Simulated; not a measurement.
# LiTaF6 (R-3): Ta_Li, q = +3

Wanted: the geometry of Ta_Li at charge +3 in LiTaF6 (R-3), and the states that it brings. We take a cell of 64 host atoms with 1 Li taken out and 1 Ta put in.

Program: an electronic-structure code. Level of theory: plane-wave PAW DFT, PBEsol; relaxation and single points of a defect supercell at fixed charge in a uniform background. Results are calculated unless marked as measured.

### Step 1. Set-up

The cell holds 64 atoms: 7 Li, 9 Ta and 48 F. Cell: a = 11.134 Å, b = 11.134 Å, c = 11.134 Å, α = 60.0°, β = 60.0°, γ = 60.0°. It derives from LiTaF6 (space group R-3). Nearest the centre at fractional (0.250, 0.750, 0.750): Ta25 at 0.00 Å, F29 at 2.03 Å, F30 at 2.03 Å, F27 at 2.03 Å, F31 at 2.03 Å, F32 at 2.03 Å, F28 at 2.03 Å, Ta2 at 3.94 Å. The cell carries charge +3.

As a file:

```xyz
64
Lattice="5.5634 3.2120 9.0934 -5.5634 3.2120 9.0934 0.0000 -6.4240 9.0934" Properties=species:S:1:pos:R:3 pbc="T T T"
Li    0.0000    0.0000    6.8200
Ta    0.0000    0.0000    0.0000
F     1.4170   -0.8578    7.9924
F    -1.4514   -0.7983    7.9924
F     0.0343    1.6561    7.9924
F    -1.4170    0.8578    5.6477
F     1.4514    0.7983    5.6477
F    -0.0343   -1.6561    5.6477
Li    0.0000   -3.2120   11.3667
Ta    0.0000   -3.2120    4.5467
F     1.4170   -4.0698   12.5391
F    -1.4514   -4.0103   12.5391
F     0.0343   -1.5559   12.5391
F    -1.4170   -2.3542   10.1944
F     1.4514   -2.4137   10.1944
F    -0.0343   -4.8681   10.1944
Li   -2.7817    1.6060   11.3667
Ta   -2.7817    1.6060    4.5467
F    -1.3646    0.7482   12.5391
F    -4.2331    0.8077   12.5391
F    -2.7474    3.2621   12.5391
F    -4.1987    2.4638   10.1944
F    -1.3303    2.4043   10.1944
F    -2.8160   -0.0501   10.1944
Ta   -2.7817   -1.6060   15.9134
Ta   -2.7817   -1.6060    9.0934
F    -1.3646   -2.4638   17.0858
F    -4.2331   -2.4043   17.0858
F    -2.7474    0.0501   17.0858
F    -4.1987   -0.7482   14.7411
F    -1.3303   -0.8077   14.7411
F    -2.8160   -3.2621   14.7411
Li    2.7817    1.6060   11.3667
Ta    2.7817    1.6060    4.5467
F     4.1987    0.7482   12.5391
F     1.3303    0.8077   12.5391
F     2.8160    3.2621   12.5391
F     1.3646    2.4638   10.1944
F     4.2331    2.4043   10.1944
F     2.7474   -0.0501   10.1944
Li    2.7817   -1.6060   15.9134
Ta    2.7817   -1.6060    9.0934
F     4.1987   -2.4638   17.0858
F     1.3303   -2.4043   17.0858
F     2.8160    0.0501   17.0858
F     1.3646   -0.7482   14.7411
F     4.2331   -0.8077   14.7411
F     2.7474   -3.2621   14.7411
Li    0.0000    3.2120   15.9134
Ta    0.0000    3.2120    9.0934
F     1.4170    2.3542   17.0858
F    -1.4514    2.4137   17.0858
F     0.0343    4.8681   17.0858
F    -1.4170    4.0698   14.7411
F     1.4514    4.0103   14.7411
F    -0.0343    1.5559   14.7411
Li    0.0000    0.0000   20.4601
Ta    0.0000    0.0000   13.6401
F     1.4170   -0.8578   21.6325
F    -1.4514   -0.7983   21.6325
F     0.0343    1.6561   21.6325
F    -1.4170    0.8578   19.2878
F     1.4514    0.7983   19.2878
F    -0.0343   -1.6561   19.2878
```

Known beforehand: the electronic dielectric constant, 2.05, and the static one, 6.02, from a response run on this crystal (DFPT, PBEsol) at that run's own cell.

The cell's shortest repeat is 11.1 Å.

The run is spin-polarised, with the moment locked to 1 μB.

### Step 2. Relaxation, PBEsol

Random displacements of about 0.05 Å break the site symmetry at the start, so that the relaxation can reach a distorted minimum if there is one. Forces are taken at one point at (¼, ¼, ¼). The cell holds 3 electrons fewer than the neutral one, with a uniform background that keeps it neutral on the whole. The electron count is odd, so at least one spin is unpaired; this run locks the moment at 1 μB.

File qp3_M1.relax/input.yaml:

```yaml
crystal:
  lattice:
    - [2.78168827, 1.60600849, 4.54669974]
    - [-2.78168827, 1.60600849, 4.54669974]
    - [0.0, -3.21201693, 4.54669976]
  atoms:
    - { symbol: Li, position: [0.5, 0.5, 0.5] }
    - { symbol: Ta, position: [0.0, 0.0, 0.0] }
    - { symbol: F, position: [0.75164152, 0.24222291, 0.76398235] }
    - { symbol: F, position: [0.24222291, 0.76398235, 0.75164152] }
    - { symbol: F, position: [0.76398235, 0.75164152, 0.24222291] }
    - { symbol: F, position: [0.24835848, 0.75777709, 0.23601765] }
    - { symbol: F, position: [0.75777709, 0.23601765, 0.24835848] }
    - { symbol: F, position: [0.23601765, 0.24835848, 0.75777709] }
  supercell: [2, 2, 2]
  defects: [{ substitution: { at: 24, symbol: Ta } }]
total_charge: 3
basis:
  ecutwfc: 420
  xc_grid: 2
hamiltonian:
  xc: pbesol
kpoints:
  mp_grid: { grid: [1, 1, 1], shift: [0.25, 0.25, 0.25] }
magnetization:
  spin_polarized: true
  initial_magnetization: 1
  spin_locking: { lock_magnetization: hard }
scf:
  occupations: { method: fixed }
  max_iter: 60
output:
  forces: true
  charged_corrections: { epsilon: 2.05, static_epsilon: 6.02 }
relax:
  f_tol: 0.02
  max_steps: 80
  random_displacement: { amplitude: 0.05, seed: 2262 }
checkpoint:
  write: "../qp3_M1.relax.run"
  compress: false
  write_wavefunctions: true
  write_every: 100000
```

Started as:

```bash
dft run input.yaml --threads 4 --pin off --max-ram 7536MiB --backend cpu --events-out ev --progress --plain --runs-dir out
```

Numbers of over 12 decimals in the logs are rounded to 6 here.

The log of the run:

```text
[... repeated set-up lines and file paths are left out, and long positions are rounded to six places ...]
Engine: dft, aarch64-unknown-linux-gnu
Pseudopotentials: kind: paw
Pseudopotential: Li, paw, valence charge 3, recommended cutoff 420 eV (normal), Li.paw
Pseudopotential: Ta, paw, valence charge 13, recommended cutoff 420 eV (normal), Ta.paw
Pseudopotential: F, paw, valence charge 7, recommended cutoff 420 eV (normal), F.paw
Functional definition: PBEsol
  exchange = pbesol_x
  correlation = pbesol_c
Crystal: 64 atoms, lattice volume = 974.976 Å³
Basis set: ecut = 420 eV, 19063 PW (Γ), exchange–correlation on 150×150×150 points (8 copies of the dense FFT grid, shifted against one another)
Bands: 300, of which v1, the nominal top of the filled ones, is band 236 counted from 1 (235 counted from 0)
Symmetry: 1 space group operations
k-points: 1
Non-local potential: Li, projectors of the file, l = 0: 3, l = 1: 2, l = 2: 1
Non-local potential: Ta, projectors of the file, l = 0: 3, l = 1: 2, l = 2: 2, l = 3: 1
Non-local potential: F, projectors of the file, l = 0: 2, l = 1: 2, l = 2: 1
PAW form: soft (Blöchl's): semilocal exchange-correlation on the pseudo side does not see the compensation charge
PAW frozen core: Ta, regenerated for the run's functional, and the local potential with it (the file was generated under x = pbe(κ = 0.804, μ = 0.219515), c = pbe(β = 0.066725))
PAW frozen core: F, regenerated for the run's functional, and the local potential with it (the file was generated under x = pbe(κ = 0.804, μ = 0.219515), c = pbe(β = 0.066725))
PAW one-centre angular grid: Li, 110 points (default); XC on 64 Gauss nodes
PAW one-centre angular grid: Ta, 590 points (default); XC on 64 Gauss nodes
PAW one-centre angular grid: F, 110 points (default); XC on 64 Gauss nodes
Initial density: superposition of atomic densities (chi_scale 0.1, normalization cell, long waves kept (reshape's long-wave potential 0.60 eV rms))
Starting moments: Σ|m| = 1 μB on 64 of 64 sites
Initial wavefunctions: pseudopotential atomic-orbital guess
Functional: x = pbesol(κ = 0.804, μ = 0.123457), c = pbesol(β = 0.046)
SCF iter   1: F=—  HF=-128196.249149 eV  |F-HF|=—  |Δ(HF+E_count)|=         —  Δρ=3.68e-2 (↑3.68e-2 ↓3.44e-2)  dr2=7.09e1  dr2_m=3.25e-1  M=1.000 μB ∫|m|=1.085 μB  β_m=0.30  ethr=3.10e-3  ⟨swp⟩=5.0  Hψ=1808  notcnv=0  defer=124
preconditioner: auto → Resta (q_TF=auto, 2.417 Å⁻¹)  ε∞=3.7  [insulator: Δε(μ)=0.117 eV  Ē_g=14.169 eV  n_scr=258 (ndim 8)  ℏωp=23.3 eV  f_vac=0.202  ε∞_Penn≈3.7]
spin=Collinear: Resta preconditioning applied to the charge; magnetization (m = ρ↑ − ρ↓) channel mixes plain (no charge-response kernel on spin).
SCF iter   2: F=—  HF=-128183.234238 eV  |F-HF|=—  |Δ(HF+E_count)|=    1.30e1  Δρ=1.98e-2 (↑1.98e-2 ↓1.88e-2)  dr2=1.69e1  dr2_m=1.85e-1  M=1.000 μB ∫|m|=1.073 μB  β_m=0.41  ethr=3.10e-3  ⟨swp⟩=3.0  Hψ=1073  notcnv=0  defer=124
SCF iter   3: F=—  HF=-128178.836122 eV  |F-HF|=—  |Δ(HF+E_count)|=    4.40e0  Δρ=9.44e-3 (↑9.44e-3 ↓8.92e-3)  dr2=3.97e0  dr2_m=4.26e-2  M=1.000 μB ∫|m|=1.081 μB  β_m=0.51  ethr=3.10e-3  ⟨swp⟩=3.0  Hψ=926  notcnv=0  defer=125
SCF iter   4: F=—  HF=-128177.841818 eV  |F-HF|=—  |Δ(HF+E_count)|=   9.94e-1  Δρ=2.76e-3 (↑2.76e-3 ↓2.64e-3)  dr2=4.62e-1  dr2_m=1.25e-3  M=1.000 μB ∫|m|=1.082 μB  β_m=0.70  ethr=8.43e-4  ⟨swp⟩=3.0  Hψ=1021  notcnv=0  defer=125
SCF iter   5: F=—  HF=-128177.931326 eV  |F-HF|=—  |Δ(HF+E_count)|=   8.95e-2  Δρ=2.14e-3 (↑2.14e-3 ↓2.11e-3)  dr2=1.72e-1  dr2_m=4.46e-4  M=1.000 μB ∫|m|=1.087 μB  β_m=0.63  ethr=9.81e-5  ⟨swp⟩=2.0  Hψ=910  notcnv=0  defer=125
SCF iter   6: F=—  HF=-128177.944341 eV  |F-HF|=—  |Δ(HF+E_count)|=   1.30e-2  Δρ=7.06e-4 (↑7.06e-4 ↓5.56e-4)  dr2=1.59e-2  dr2_m=4.28e-4  M=1.000 μB ∫|m|=1.090 μB  β_m=0.80  ethr=3.64e-5  ⟨swp⟩=2.0  Hψ=927  notcnv=0  defer=125
SCF iter   7: F=—  HF=-128177.973864 eV  |F-HF|=—  |Δ(HF+E_count)|=   2.95e-2  Δρ=3.89e-4 (↑3.89e-4 ↓3.10e-4)  dr2=3.61e-3  dr2_m=1.46e-4  M=1.000 μB ∫|m|=1.088 μB  β_m=0.80  ethr=3.38e-6  ⟨swp⟩=2.5  Hψ=957  notcnv=0  defer=125
SCF iter   8: F=—  HF=-128177.977151 eV  |F-HF|=—  |Δ(HF+E_count)|=   3.29e-3  Δρ=2.42e-4 (↑2.42e-4 ↓1.85e-4)  dr2=1.32e-3  dr2_m=4.82e-5  M=1.000 μB ∫|m|=1.086 μB  β_m=0.76  ethr=7.67e-7  ⟨swp⟩=2.0  Hψ=1074  notcnv=0  defer=125
SCF iter   9: F=—  HF=-128177.977165 eV  |F-HF|=—  |Δ(HF+E_count)|=   1.37e-5  Δρ=9.39e-5 (↑9.39e-5 ↓3.81e-5)  dr2=9.16e-5  dr2_m=1.66e-5  M=1.000 μB ∫|m|=1.085 μB  β_m=0.88  ethr=2.80e-7  ⟨swp⟩=2.5  Hψ=939  notcnv=0  defer=125
SCF iter  10: F=—  HF=-128177.977199 eV  |F-HF|=—  |Δ(HF+E_count)|=   3.48e-5  Δρ=4.87e-5 (↑4.87e-5 ↓3.69e-5)  dr2=4.25e-5  dr2_m=2.11e-6  M=1.000 μB ∫|m|=1.085 μB  β_m=0.85  ethr=1.94e-8  ⟨swp⟩=2.0  Hψ=951  notcnv=0  defer=125
SCF iter  11: F=—  HF=-128177.977199 eV  |F-HF|=—  |Δ(HF+E_count)|=   2.74e-7  Δρ=3.04e-5 (↑3.04e-5 ↓2.97e-5)  dr2=2.22e-5  dr2_m=1.20e-7  M=1.000 μB ∫|m|=1.085 μB  β_m=0.69  ethr=9.02e-9  ⟨swp⟩=2.5  Hψ=952  notcnv=0  defer=125
SCF iter  12: F=-128177.977194 eV  HF=-128177.977194 eV  |F-HF|=2.76e-9  |Δ(HF+E_count)|=   4.79e-6  Δρ=5.09e-6 (↑5.09e-6 ↓5.01e-6)  dr2=9.40e-7  dr2_m=4.90e-9  M=1.000 μB ∫|m|=1.085 μB  ethr=2.12e-9  ⟨swp⟩=2.0  Hψ=1705  notcnv=0
SCF 1 converged in 12 iterations: F = -128177.977194 eV  dr2 = 9.40e-7
  greatest PAW one-centre occupation: 1.000 electrons in one spin orbital (limit 2), on the Ta atom at site 33 (counted from 0), in its partial waves of l = 0
relax step   1: F+E_penalty+E_count = -128177.97719440 eV  Δ(F+E_penalty+E_count) = +0.000e0 eV  max|allowed force component| = 6.451e0 eV/Å  Δτ_max = 0.0000 Å  (12 SCF iters, dr2 threshold 1.00e-5 eV, accepted)
[... the SCF cycles and remarks between the steps are left out from here to the last step ...]
relax step   2: F+E_penalty+E_count = -128181.67715762 eV  Δ(F+E_penalty+E_count) = -3.700e0 eV  max|allowed force component| = 1.693e0 eV/Å  Δτ_max = 0.0999 Å  (7 SCF iters, dr2 threshold 1.00e-4 eV, accepted)
relax step   3: F+E_penalty+E_count = -128182.07391615 eV  Δ(F+E_penalty+E_count) = -3.968e-1 eV  max|allowed force component| = 3.765e-1 eV/Å  Δτ_max = 0.2000 Å  (8 SCF iters, dr2 threshold 1.00e-4 eV, accepted)
relax step   4: F+E_penalty+E_count = -128182.00080891 eV  Δ(F+E_penalty+E_count) = +7.311e-2 eV  max|allowed force component| = 1.640e0 eV/Å  Δτ_max = 0.2000 Å  (9 SCF iters, dr2 threshold 8.86e-6 eV, rejected (line search))
relax step   5: F+E_penalty+E_count = -128182.25557272 eV  Δ(F+E_penalty+E_count) = -1.817e-1 eV  max|allowed force component| = 2.310e-1 eV/Å  Δτ_max = 0.0968 Å  (11 SCF iters, accepted)
[...]
relax step  12: F+E_penalty+E_count = -128182.33312168 eV  Δ(F+E_penalty+E_count) = +1.042e-2 eV  max|allowed force component| = 2.533e-1 eV/Å  Δτ_max = 0.0857 Å  (9 SCF iters, dr2 threshold 1.17e-6 eV, rejected (line search))
relax step  13: F+E_penalty+E_count = -128182.34859424 eV  Δ(F+E_penalty+E_count) = -5.052e-3 eV  max|allowed force component| = 3.453e-2 eV/Å  Δτ_max = 0.0419 Å  (10 SCF iters, accepted)
relax step  14: F+E_penalty+E_count = -128182.35073109 eV  Δ(F+E_penalty+E_count) = -2.137e-3 eV  max|allowed force component| = 6.459e-2 eV/Å  Δτ_max = 0.0458 Å  (8 SCF iters, accepted)
relax step  15: F+E_penalty+E_count = -128182.35255186 eV  Δ(F+E_penalty+E_count) = -1.821e-3 eV  max|allowed force component| = 5.263e-2 eV/Å  Δτ_max = 0.0362 Å  (7 SCF iters, dr2 threshold 1.27e-6 eV, accepted)
relax step  16: F+E_penalty+E_count = -128182.35433189 eV  Δ(F+E_penalty+E_count) = -1.780e-3 eV  max|allowed force component| = 2.478e-2 eV/Å  Δτ_max = 0.0512 Å  (7 SCF iters, dr2 threshold 1.84e-6 eV, accepted)
SCF iter   1: F=—  HF=-128182.353429 eV  |F-HF|=—  |Δ(HF+E_count)|=         —  Δρ=3.60e-4 (↑3.60e-4 ↓3.22e-4)  dr2=1.34e-3  dr2_m=4.65e-5  M=1.000 μB ∫|m|=1.079 μB  β_m=0.30  ethr=2.25e-6  ⟨swp⟩=5.0  Hψ=1287  notcnv=0  defer=125
SCF iter   2: F=—  HF=-128182.353458 eV  |F-HF|=—  |Δ(HF+E_count)|=   2.85e-5  Δρ=2.57e-4 (↑2.57e-4 ↓2.27e-4)  dr2=6.61e-4  dr2_m=2.82e-5  M=1.000 μB ∫|m|=1.079 μB  β_m=0.64  ethr=2.84e-7  ⟨swp⟩=1.0  Hψ=630  notcnv=0  defer=125
SCF iter   3: F=—  HF=-128182.353554 eV  |F-HF|=—  |Δ(HF+E_count)|=   9.57e-5  Δρ=6.53e-5 (↑6.53e-5 ↓5.32e-5)  dr2=7.89e-5  dr2_m=3.25e-6  M=1.000 μB ∫|m|=1.079 μB  β_m=0.59  ethr=1.40e-7  ⟨swp⟩=2.0  Hψ=815  notcnv=0  defer=116
SCF iter   4: F=—  HF=-128182.354886 eV  |F-HF|=—  |Δ(HF+E_count)|=   1.33e-3  Δρ=2.79e-5 (↑2.79e-5 ↓1.30e-5)  dr2=8.14e-6  dr2_m=1.39e-6  M=1.000 μB ∫|m|=1.079 μB  β_m=0.79  ethr=1.67e-8  ⟨swp⟩=2.0  Hψ=862  notcnv=0  defer=116
SCF iter   5: F=—  HF=-128182.354888 eV  |F-HF|=—  |Δ(HF+E_count)|=   1.82e-6  Δρ=1.04e-5 (↑1.04e-5 ↓6.22e-6)  dr2=1.37e-6  dr2_m=1.50e-7  M=1.000 μB ∫|m|=1.079 μB  β_m=0.82  ethr=1.73e-9  ⟨swp⟩=2.0  Hψ=943  notcnv=0  defer=116
SCF iter   6: F=—  HF=-128182.354888 eV  |F-HF|=—  |Δ(HF+E_count)|=   7.87e-8  Δρ=5.19e-6 (↑5.19e-6 ↓4.37e-6)  dr2=5.25e-7  dr2_m=1.67e-8  M=1.000 μB ∫|m|=1.079 μB  β_m=0.77  ethr=2.91e-10  ⟨swp⟩=2.0  Hψ=943  notcnv=0  defer=116
iter 7 did not close the SCF: its close was put off for a magnetic moment that had not settled (scf_convergence_deferred on its scf_iter line)
SCF iter   7: F=-128182.354888 eV  HF=-128182.354888 eV  |F-HF|=4.48e-8  |Δ(HF+E_count)|=   6.93e-8  Δρ=1.85e-6 (↑1.85e-6 ↓1.65e-6)  dr2=7.86e-8  dr2_m=1.47e-9  M=1.000 μB ∫|m|=1.079 μB  β_m=0.75  ethr=2.12e-11  ⟨swp⟩=2.0  Hψ=1915  notcnv=0
SCF iter   8: F=-128182.354888 eV  HF=-128182.354888 eV  |F-HF|=1.34e-9  |Δ(HF+E_count)|=   4.54e-9  Δρ=4.91e-7 (↑4.91e-7 ↓4.54e-7)  dr2=6.54e-9  dr2_m=9.21e-11  M=1.000 μB ∫|m|=1.079 μB  ethr=1.67e-11  ⟨swp⟩=1.5  Hψ=1479  notcnv=0
SCF 17 converged in 8 iterations: F = -128182.354888 eV  dr2 = 6.54e-9
relax step  17: F+E_penalty+E_count = -128182.35488786 eV  Δ(F+E_penalty+E_count) = -5.560e-4 eV  max|allowed force component| = 1.997e-2 eV/Å  Δτ_max = 0.0127 Å  (8 SCF iters, accepted)
NSCF: frozen V_eff on 1 k-points
the band table was solved once a step of the walk had ended and its energy, with any forces and stress, was formed, with the checks that follow a solve (2392 applications of the Hamiltonian). They found nothing against the state; [...]
SCF converged after 8 iterations
Stability checked in part: among states of this total moment the steps that led to this state did not find it unstable. No probe was made; neither looks for a lower state of another moment (fixed_total_moment; see scf.lower_state_search)
Magnetization: 1.0000 μB (236.0000 up, 235.0000 down)
Absolute magnetization: 1.0843 μB (∫|ρ↑−ρ↓|, with the PAW one-centre terms)
Spin contamination: 0.0015 ħ² per cell (⟨S²⟩ above its minimum at these occupations)
Per-site moments (μB) at R_I (Å): [(-1.1452361249240492e-6, 0.833017), (0.00717189, 0.770258), (-6.0934515421162744e-5, 0.776646), [... 61 left out ...]
Free energy (F): -128182.354888 eV
Harris-Foulkes:  -128182.354888 eV  (|F-HF|=1.34e-9)
Internal energy: -128182.354888 eV  (E = F + TS)
E sigma→0 (E₀):  -128182.354888 eV
Fermi energy:    4.042772 (↑ 4.042772, ↓ -0.056263) eV
--- Per-component energies (eV) ---
  E_band       = -6216.400722
  E_kinetic    = 13231.569184
  E_local      = -48427.750958  (includes V_loc(G=0)·N_el)
  E_nonlocal   = 3454.033594
  E_hartree    = 18256.304624
  E_xc         = -5740.395162
  E_vxc        = -6715.881511  (∫ρ·V_xc dr)
  E_paw        = -83880.770925  (= ΣΔE_a)
  E_vpaw       = -4271.082954  (= ΣTr[D̂ρ^β])
  E_aug_tail   = 0.099809  (compensation charges beyond the density's cutoff)
  E_ewald      = -25079.405119
  E_core_change = 3.960065  (= ΣΔE_core)
  E_smearing   = -0.000000  (= −TS)
  E_closure    = 0.000000  (closes the sum)
  E_deformation_potential = 30.514506  (in the stress; not in F)
  Σ components = -128182.354888   (vs F -128182.354888, Δ=0.00e0)
--- Forces (eV/Å), atoms counted from 1 ---
  atom   1  Li     0.00002621     0.00023230     0.00109171
  atom   2  Ta     0.00323569    -0.00749352    -0.00481755
  [... 22 atoms left out ...]
  atom  25  Ta     0.01267908    -0.01052616    -0.00611465
  [... 1 atom left out ...]
  atom  27  F     -0.01357168     0.01088523    -0.01275051
  atom  28  F     -0.00396829     0.00105895     0.00330799
  atom  29  F     -0.00350410     0.00226433     0.00326436
  atom  30  F      0.00840790    -0.00329237     0.00594327
  atom  31  F     -0.00146062    -0.00010429     0.00353392
  atom  32  F      0.00369882     0.00461569     0.00249331
  [... 9 atoms left out ...]
  atom  42  Ta    -0.00132164    -0.00610855    -0.00938280
  [... 7 atoms left out ...]
  atom  50  Ta     0.01267658    -0.01111260     0.00342282
  [... 14 atoms left out ...]
  max |Σ_I F_I| component: 8.83e-6 eV/Å
--- Charged-cell corrections in eV (Makov–Payne, q = +3.000 e, ε = 6.020) ---
  F (periodic)     = -128182.354888  (uncorrected; the corrections below are reported, never added to it)
  E_corr1          = +3.135278  (monopole, q²α_M/2εL)
  F Makov-Payne    = -128179.219609  (F + E_corr1; no measured alignment; for a localised charge, not one spread in a band: unchecked)
  no potential alignment in this run, which stands beside a crystal: run the host's input off dft write-host-input, and read the two finished runs by dft place-levels (neither reads a slab, a wire or a sheet, whose cell leaves a vacuum)
--- Band table (eV) ---
  k-point 0 ↑: bands = ["-67.2043", "-67.1894", "-67.1882", "-66.9214", [... 292 left out ...] "11.8712", "11.9070", "12.0458", "12.6931"]
  k-point 0 ↓: bands = ["-67.1894", "-67.1882", "-66.9133", "-66.9128", [... 292 left out ...] "11.8912", "11.9213", "12.0616", "12.7248"]
--- Relaxed structure (17 steps of the walk, 15 accepted, 0 SCFs on fresh bases) ---
  F+E_penalty+E_count = -128182.35488786 eV   max|allowed force component| = 1.997e-2 eV/Å
  atoms:
    - { symbol: Li, position: [0.250076, 0.250028, 0.249851] }
    - { symbol: Ta, position: [-0.008471, 0.005432, 0.010842] }
    [... 22 atoms left out ...]
    - { symbol: Ta, position: [0.250115, 0.750247, 0.749660] }
    [... 1 atom left out ...]
    - { symbol: F, position: [0.352973, 0.623800, 0.899493] }
    - { symbol: F, position: [0.125136, 0.900237, 0.852018] }
    - { symbol: F, position: [0.396005, 0.846994, 0.629898] }
    - { symbol: F, position: [0.147083, 0.876318, 0.600193] }
    - { symbol: F, position: [0.374790, 0.599972, 0.647501] }
    - { symbol: F, position: [0.104441, 0.652972, 0.869678] }
    [... 9 atoms left out ...]
    - { symbol: Ta, position: [0.504908, 0.014826, 0.489982] }
    [... 7 atoms left out ...]
    - { symbol: Ta, position: [0.511464, 0.492067, 0.004646] }
    [... 14 atoms left out ...]
```

Elapsed: 7.3 min, on 4 threads of Arm Neoverse V2, shared host; peak memory 3.2 GiB.

Step by step:

```tsv
step	energy less that of the first step (eV)	largest force component (eV/Å)
1	0.0000	6.4511
2	-3.7000	1.6927
3	-4.0967	0.3765
4	-4.0236	1.6404
5	-4.2784	0.2310
6	-4.2933	0.0602
7	-4.3155	0.1586
8	-4.3346	0.1356
9	-4.3505	0.1772
10	-4.3597	0.1145
11	-4.3663	0.0626
12	-4.3559	0.2533
13	-4.3714	0.0345
14	-4.3735	0.0646
15	-4.3754	0.0526
16	-4.3771	0.0248
17	-4.3777	0.0200
```

Relaxation steps 4, 12 were tried and not accepted.

The atoms that moved most (Å, from the sites as typed, ahead of the random displacement, the mean shift of all atoms taken out):

```tsv
atom	dx	dy	dz	length
F40	-0.355	0.066	0.023	0.362
F37	0.354	-0.065	-0.020	0.361
F38	0.204	0.253	0.036	0.327
F35	-0.205	-0.252	-0.037	0.327
F36	-0.100	0.309	-0.011	0.325
F39	0.100	-0.307	0.014	0.323
F3	0.055	-0.255	-0.165	0.309
F6	-0.052	0.252	0.166	0.306
```

The largest force component ends at 0.0200 eV/Å, within the tolerance of 0.02 eV/Å. The energy fell by 4.38 eV, counted from the randomly displaced start.

Neighbours of Ta25 at the end:

```tsv
atom	distance (Å)
F29	1.929
F32	1.931
F28	2.004
F30	2.004
F31	2.005
F27	2.006
F3	4.056
F6	4.062
Ta50	4.064
Ta58	4.064
Ta2	4.064
Ta10	4.065
F15	4.076
F12	4.080
Ta18	4.087
Ta42	4.088
```

(Part 1 of 2 ends here.)

[Logs are printed without paths, hosts, clocks, repeated set-up lines and the standing remarks that a program may print on its own settings, such as how far it seeks lower states.]

[Hosts, paths, dates, database ids (printed as entryN), source tags and the programs' standing remarks are cut or masked in the printed files.]

[A defect's name tells the site on which it was built; relaxed atoms can leave that site.]

[For some hosts the program warned that the k-mesh of the response run may be too coarse for force constants and the static dielectric constant; such warnings are not shown here.]
